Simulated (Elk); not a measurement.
# How volume moves the moments of GaFe3

Wanted: the trend of the moments of GaFe3 with volume.

Program: Elk 11.2.3 (patched build). Level of theory: PBE; all-electron APW+lo, Dirac cores, scalar-relativistic bands. Results are calculated unless marked as measured.

## 1. The starting structure

The structure is cubic, space group Fm-3m (No. 225). The conventional cell has a = 5.783 Å, b = 5.783 Å, c = 5.783 Å, α = 90.00°, β = 90.00°, γ = 90.00°. Ga has 8 Fe at 2.50 Å nearest. Nearest to Fe lie 8 Fe at 2.50 Å. Fe has 4 Ga at 2.50 Å and 4 Fe at 2.50 Å nearest. Farther neighbours are not listed.

The cell comes from a database of computed structures and need not be the stable phase.

## 2. Factor 0.94, start ferro +++

The series opens at one end, with each start in turn.

All lengths scale alike; the factor is that of the volume. Atoms keep their fractional places. The sphere radii are fixed at values that fit the tightest cell, so that all points share one basis rule.

The last three numbers of an atom's line are a seed field in its sphere. It points against the wanted moment and shrinks by the factor reducebf each loop.

Contents of elk.in:

```
! muffin-tin radii typed in the species files (bohr): Ga 2.2828, Fe 2.2828
tasks
  0

xctype
  20

rgkmax
  7.0

nempty
  12

swidth
  0.003

reducebf
  0.5

epsengy
  1e-05

maxscl
  100

lmaxi
  2

nrmtscf
  1.5

spinpol
  .true.

sppath
  './'

avec
  0.00000000000 5.35277267442 5.35277267442
  5.35277267442 0.00000000000 5.35277267442
  5.35277267442 5.35277267442 0.00000000000

atoms
  2
  'Ga.in'
  1
  0.0000000000 0.0000000000 0.0000000000   0.000000 0.000000 0.000000
  'Fe.in'
  3
  0.5000000000 0.5000000000 0.5000000000   0.000000 0.000000 -0.210000
  0.7500000000 0.7500000000 0.7500000000   0.000000 0.000000 -0.210000
  0.2500000000 0.2500000000 0.2500000000   0.000000 0.000000 -0.210000

ngridk
  8 8 8
```

Started as:

```
OMP_NUM_THREADS=4 elk
```

Numbers of over 12 decimals in the logs are rounded to 6 here.

Log:

```text
Warning(gndstate): the lowest level lies among the core levels :   -2.887410040      -3.055282997
 is it the species file's wish, or a core state in the basis a second time?
Warning(gndstate): core states of species 1 leak from the muffin-tin :   0.1430183510E-02

--- INFO.OUT ---
┌─────────────────────────┐
│ Elk code version 11.2.3 │
└─────────────────────────┘

All units are atomic (Hartree, Bohr, etc.)

┌─────────────────────────────────────────────────┐
│ Ground-state run starting from atomic densities │
└─────────────────────────────────────────────────┘

Lattice vectors :
   0.000000000       5.352772674       5.352772674
   5.352772674       0.000000000       5.352772674
   5.352772674       5.352772674       0.000000000

Species : 1 (Ga)
 parameters loaded from : Ga.in
 name : gallium
 nuclear charge    :   -31.00000000
 electronic charge :    31.00000000
 atomic mass :    127097.2539
 muffin-tin radius :    2.282800000
 number of radial points in muffin-tin :    749
 inner part over the whole radius :   0.9861518522E-02
 number on inner part of muffin-tin    :    534
 approximate nuclear radius :   0.7562051033E-04
 number of mesh points to nuclear radius :    269
 atomic positions (lattice), magnetic fields (Cartesian) :
  1 :   0.00000000  0.00000000  0.00000000    0.00000000  0.00000000  0.00000000

Species : 2 (Fe)
 parameters loaded from : Fe.in
 name : iron
 nuclear charge    :   -26.00000000
 electronic charge :    26.00000000
 atomic mass :    101799.2075
 muffin-tin radius :    2.282800000
 number of radial points in muffin-tin :    749
 inner part over the whole radius :   0.9900164469E-02
 number on inner part of muffin-tin    :    533
 approximate nuclear radius :   0.7160107270E-04
 number of mesh points to nuclear radius :    264
 atomic positions (lattice), magnetic fields (Cartesian) :
  1 :   0.50000000  0.50000000  0.50000000    0.00000000  0.00000000 -0.21000000
  2 :  -0.25000000 -0.25000000 -0.25000000    0.00000000  0.00000000 -0.21000000
  3 :   0.25000000  0.25000000  0.25000000    0.00000000  0.00000000 -0.21000000

Total number of atoms per unit cell :    4
Total muffin-tin volume :    199.3206030
 ratio of muffin-tin to unit cell volume :   0.6498091122

Spin treatment :
 spin-polarised
 global magnetic field (Cartesian) :    0.000000000       0.000000000       0.000000000
 collinear magnetisation in z-direction

Number of Bravais lattice symmetries :   48
Number of crystal symmetries         :   48
Crystal has inversion symmetry
Real symmetric eigensolver will be used

k-point grid :      8     8     8
k-point offset :    0.000000000       0.000000000       0.000000000
k-point set is reduced with full crystal symmetry group
Total number of k-points :       29

Muffin-tin radius times maximum |G+k| :    7.000000000
 using average radius
Maximum |G+k| for APW functions       :    3.066409672
Maximum (1/2)|G+k|²                   :    4.701434139
Maximum |G| for potential and density :    12.00000000
Constant for pseudocharge density :    7
 order of it for each species :   14  14
 order of it for pair densities of each species (exact exchange by exxq0 0: 14) :   10  10
Radial integration step length :    1

G-vector grid sizes :     30    30    30
Number of G-vectors :     8873

Maximum angular momentum used for
 APW functions            :    8
 outer part of muffin-tin :    6
 inner part of muffin-tin :    2

Number of empty states         :     48
Total number of valence states :    158
Total number of core states    :     48

Third-order local-orbitals added for an l without core states : T
Total number of local-orbitals :     88

Exchange-correlation functional :     20     0     0
 Perdew-Burke-Ernzerhof, Phys. Rev. Lett. 77, 3865 (1996)
 gradient requirement :    1
 generalised gradient approximation (GGA)

Smearing type :    3
 Fermi-Dirac
Smearing width :   0.3000000000E-02
Effective electronic temperature (K) :    947.3250744

Mixing type :    3
 Broyden mixing, J. Phys. A: Math. Gen. 17, L317 (1984)

Kohn-Sham potential initialised from atomic data

┌──────────────────────────────┐
│ Self-consistent loop started │
└──────────────────────────────┘

┌─────────────────┐
│ Loop number : 1 │
└─────────────────┘

Energies :
 Fermi                       :     0.243300
 sum of occupied eigenvalues :     -3326.5760251921
 electron kinetic            :      5848.7647523389
 core electron kinetic       :      5297.3896784662
 Coulomb                     :     -11368.413835884
 Coulomb potential           :     -8855.5068071979
 nuclear-nuclear             :     -1012.9328645901
 electron-nuclear            :     -11894.253636461
 Hartree                     :      1538.7726651668
 Madelung                    :     -6940.6604322851
 xc potential                :     -319.47283790693
 xc effective B-field        :    -0.326959
 external B-field            :      0.000000
 exchange                    :     -238.26575460963
 correlation                 :     -5.169771
 electron entropic           :    -0.30906136883865E-02
 total energy                :     -5763.0876995665
 (external B-field energy excluded from total)

Density of states at Fermi energy :    106.9176139
 (states/Hartree/unit cell)

Estimated indirect band gap :   0.8313453787E-03
 from k-point 18 to k-point 5
Estimated direct band gap   :   0.3650385179E-02
 at k-point 25

Charges :
 core                        :    48.00000000
 valence                     :    61.00000000
 interstitial                :    4.525824798
 muffin-tins (core leakage)
  species : 1 (Ga)
   atom 1                    :    29.51660713     (  0.1558244460E-02)
  species : 2 (Fe)
   atom 1                    :    25.01022774     ( -0.7643288900E-06)
   atom 2                    :    24.97367016     ( -0.7643289006E-06)
   atom 3                    :    24.97367016     ( -0.7643289006E-06)
 total in muffin-tins        :    104.4741752
 total calculated charge     :    108.9977049
 total charge                :    109.0000000
 error                       :   0.2295097799E-02

Moments :
 interstitial                :  -0.1032567365
 muffin-tins
  species : 1 (Ga)
   atom 1                    :  -0.7173242624E-01
  species : 2 (Fe)
   atom 1                    :    2.375436050
   atom 2                    :    2.241350084
   atom 3                    :    2.241350084
 total in muffin-tins        :    6.786403792
 total moment                :    6.683147056

[... earlier loops left out ...]

┌──────────────────┐
│ Loop number : 26 │
└──────────────────┘

Energies :
 Fermi                       :     0.355531
 sum of occupied eigenvalues :     -3316.9905420418
 electron kinetic            :      5853.1930941299
 core electron kinetic       :      5297.5014017688
 Coulomb                     :     -11372.015344953
 Coulomb potential           :     -8853.6556741375
 nuclear-nuclear             :     -1012.9328645901
 electron-nuclear            :     -11903.226648066
 Hartree                     :      1544.1441677030
 Madelung                    :     -6945.1875078840
 xc potential                :     -316.25794949895
 xc effective B-field        :    -0.270013
 external B-field            :      0.000000
 exchange                    :     -238.53159597525
 correlation                 :     -5.173107
 electron entropic           :    -0.27495252316798E-02
 total energy                :     -5762.5297033425
 (external B-field energy excluded from total)

Density of states at Fermi energy :    88.73573168
 (states/Hartree/unit cell)

Estimated indirect band gap :   0.1405726487E-02
 from k-point 10 to k-point 8
Estimated direct band gap   :   0.2092814392E-02
 at k-point 10

Charges :
 core                        :    48.00000000
 valence                     :    61.00000000
 interstitial                :    4.434289258
 muffin-tins (core leakage)
  species : 1 (Ga)
   atom 1                    :    29.71998925     (  0.1430183510E-02)
  species : 2 (Fe)
   atom 1                    :    24.91827811     ( -0.7643289219E-06)
   atom 2                    :    24.96372169     ( -0.7643288598E-06)
   atom 3                    :    24.96372169     ( -0.7643288598E-06)
 total in muffin-tins        :    104.5657107
 total calculated charge     :    108.9978548
 total charge                :    109.0000000
 error                       :   0.2145234143E-02

Moments :
 interstitial                :  -0.1177227781
 muffin-tins
  species : 1 (Ga)
   atom 1                    :  -0.7931828450E-01
  species : 2 (Fe)
   atom 1                    :    2.388329402
   atom 2                    :    1.860426437
   atom 3                    :    1.860426437
 total in muffin-tins        :    6.029863991
 total moment                :    5.912141213

┌──────────────────────────────┐
│ Self-consistent loop stopped │
└──────────────────────────────┘

Warning : the lowest level lies among the core levels :   -2.887410040      -3.055282997

Warning : core states of species 1 leak from the muffin-tin :   0.1430183510E-02

Wrote STATE.OUT
```

Wall time 1.8 min (4 threads of Arm Neoverse V1, shared host); peak memory 0.32 GiB.

Spin moment in the muffin-tin sphere by atom:

| atom | spin moment in the muffin-tin sphere (μB) |
| --- | --- |
| Ga1 | -0.08 |
| Fe2 | 2.39 |
| Fe3 | 1.86 |
| Fe4 | 1.86 |

Read from the output:

```yaml
density_of_states_at_the_fermi_level: 3.261 states/eV/cell
moment_between_the_spheres: -0.1177 μB
magnetization: 5.912 μB
final_state: ferromagnetic
```

After 26 cycles the largest moment stands at 2.39 μB.

## 3. Factor 0.94, start ferri ++-

elk.in: that of step 2 with these lines changed.

```diff
@@ -51,3 +51,3 @@
   0.7500000000 0.7500000000 0.7500000000   0.000000 0.000000 -0.210000
-  0.2500000000 0.2500000000 0.2500000000   0.000000 0.000000 -0.210000
+  0.2500000000 0.2500000000 0.2500000000   0.000000 0.000000 0.210000
```

Started as:

```
OMP_NUM_THREADS=4 elk
```

Log:

```text
┌─────────────────────────┐
│ Elk code version 11.2.3 │
└─────────────────────────┘

All units are atomic (Hartree, Bohr, etc.)

┌─────────────────────────────────────────────────┐
│ Ground-state run starting from atomic densities │
└─────────────────────────────────────────────────┘

Lattice vectors :
   0.000000000       5.352772674       5.352772674
   5.352772674       0.000000000       5.352772674
   5.352772674       5.352772674       0.000000000

Species : 1 (Ga)
 muffin-tin radius :    2.282800000
[...]
Exchange-correlation functional :     20     0     0
 Perdew-Burke-Ernzerhof, Phys. Rev. Lett. 77, 3865 (1996)
 gradient requirement :    1
 generalised gradient approximation (GGA)

Smearing type :    3
 Fermi-Dirac
Smearing width :   0.3000000000E-02
Effective electronic temperature (K) :    947.3250744

Mixing type :    3
 Broyden mixing, J. Phys. A: Math. Gen. 17, L317 (1984)

Kohn-Sham potential initialised from atomic data

┌──────────────────────────────┐
│ Self-consistent loop started │
└──────────────────────────────┘

[... earlier loops left out ...]

┌──────────────────┐
│ Loop number : 65 │
└──────────────────┘

[key lines of the parts left out:]
total energy                :     -5762.5296737543
```

It took 6.5 min on 4 threads; peak memory 0.33 GiB.

The run was cut off at its time limit.

It was cut off while still iterating. More time helps where the residual falls; where it has stalled, the mixing must change.

After 64 loops the RMS change of the potential stands at 3e-06 Ha, still falling.

## 4. Factor 0.94, start no spin polarisation

Contents of elk.in:

```
! muffin-tin radii typed in the species files (bohr): Ga 2.2828, Fe 2.2828
tasks
  0

xctype
  20

rgkmax
  7.0

nempty
  12

swidth
  0.003

epsengy
  1e-05

maxscl
  100

lmaxi
  2

nrmtscf
  1.5

sppath
  './'

avec
  0.00000000000 5.35277267442 5.35277267442
  5.35277267442 0.00000000000 5.35277267442
  5.35277267442 5.35277267442 0.00000000000

atoms
  2
  'Ga.in'
  1
  0.0000000000 0.0000000000 0.0000000000   0.000000 0.000000 0.000000
  'Fe.in'
  3
  0.5000000000 0.5000000000 0.5000000000   0.000000 0.000000 0.000000
  0.7500000000 0.7500000000 0.7500000000   0.000000 0.000000 0.000000
  0.2500000000 0.2500000000 0.2500000000   0.000000 0.000000 0.000000

ngridk
  8 8 8
```

Started as:

```
OMP_NUM_THREADS=4 elk
```

Log:

```text
Warning(gndstate): core states of species 1 leak from the muffin-tin :   0.1429808826E-02

--- INFO.OUT ---
┌─────────────────────────┐
│ Elk code version 11.2.3 │
└─────────────────────────┘

All units are atomic (Hartree, Bohr, etc.)

┌─────────────────────────────────────────────────┐
│ Ground-state run starting from atomic densities │
└─────────────────────────────────────────────────┘

Lattice vectors :
   0.000000000       5.352772674       5.352772674
   5.352772674       0.000000000       5.352772674
[...]
species : 2 (Fe)
   atom 1                    :    24.92631244     ( -0.7643289202E-06)
   atom 2                    :    24.96385099     ( -0.7643293305E-06)
   atom 3                    :    24.96385099     ( -0.7643293305E-06)
 total in muffin-tins        :    104.5587108
 total calculated charge     :    108.9977143
 total charge                :    109.0000000
 error                       :   0.2285658415E-02

┌──────────────────────────────┐
│ Self-consistent loop stopped │
└──────────────────────────────┘

Warning : core states of species 1 leak from the muffin-tin :   0.1429808826E-02

Wrote STATE.OUT

[key lines of the parts left out:]
total energy                :     -5762.4947841345
```

Elapsed: 11 s, on 4 threads; peak memory 0.11 GiB; 37 s of CPU time.

This step gave:

```
density of states at the Fermi level : 9.389 states/eV/cell
final state                          : non-magnetic (no spin polarisation)
```

It lies 317 meV a seeded atom over the parallel start.

## 5. Factor 1.1, start ferro +++

The other end of the series.

Contents of elk.in:

```
! muffin-tin radii typed in the species files (bohr): Ga 2.2828, Fe 2.2828
tasks
  0

xctype
  20

rgkmax
  7.0

nempty
  12

swidth
  0.003

reducebf
  0.5

epsengy
  1e-05

maxscl
  100

lmaxi
  2

nrmtscf
  1.5

spinpol
  .true.

sppath
  './'

avec
  0.00000000000 5.64070962745 5.64070962745
  5.64070962745 0.00000000000 5.64070962745
  5.64070962745 5.64070962745 0.00000000000

atoms
  2
  'Ga.in'
  1
  0.0000000000 0.0000000000 0.0000000000   0.000000 0.000000 0.000000
  'Fe.in'
  3
  0.5000000000 0.5000000000 0.5000000000   0.000000 0.000000 -0.210000
  0.7500000000 0.7500000000 0.7500000000   0.000000 0.000000 -0.210000
  0.2500000000 0.2500000000 0.2500000000   0.000000 0.000000 -0.210000

ngridk
  8 8 8
```

Started as:

```
OMP_NUM_THREADS=4 elk
```

Log:

```text
Warning(gndstate): the lowest level lies among the core levels :   -2.953470760      -3.123055103
 is it the species file's wish, or a core state in the basis a second time?
Warning(gndstate): core states of species 1 leak from the muffin-tin :   0.1392232845E-02

--- INFO.OUT ---
┌─────────────────────────┐
│ Elk code version 11.2.3 │
└─────────────────────────┘

All units are atomic (Hartree, Bohr, etc.)

┌─────────────────────────────────────────────────┐
│ Ground-state run starting from atomic densities │
[...]
muffin-tins
  species : 1 (Ga)
   atom 1                    :  -0.9185845443E-01
  species : 2 (Fe)
   atom 1                    :    2.535906475
   atom 2                    :    2.389760261
   atom 3                    :    2.389760261
 total in muffin-tins        :    7.223568542
 total moment                :    7.074681331

┌──────────────────────────────┐
│ Self-consistent loop stopped │
└──────────────────────────────┘

Warning : the lowest level lies among the core levels :   -2.953470760      -3.123055103

Warning : core states of species 1 leak from the muffin-tin :   0.1392232845E-02

Wrote STATE.OUT

[key lines of the parts left out:]
total energy                :     -5762.5214186895
```

Wall time 1.9 min (4 threads); peak memory 0.31 GiB.

Read from the output:

```yaml
density_of_states_at_the_fermi_level: 4.810 states/eV/cell
moment_between_the_spheres: -0.1489 μB
magnetization: 7.075 μB
final_state: ferromagnetic
largest_moment: 2.536 μB
```

After 27 cycles the largest moment stands at 2.54 μB.

[end of part 1 of 2]

[Logs and program files are shortened in this print: banners, set-up blocks, solver, clock and traceback lines can be left out without a mark of their own.]

[Logs are printed without paths, hosts, clocks, repeated set-up lines and the standing remarks that a program may print on its own settings, such as how far it seeks lower states.]

[Hosts, paths, dates, database ids (printed as entryN), source tags and the programs' standing remarks are cut or masked in the printed files.]

[Where a cell is said to come from a database of computed structures, the database is the Materials Project.]
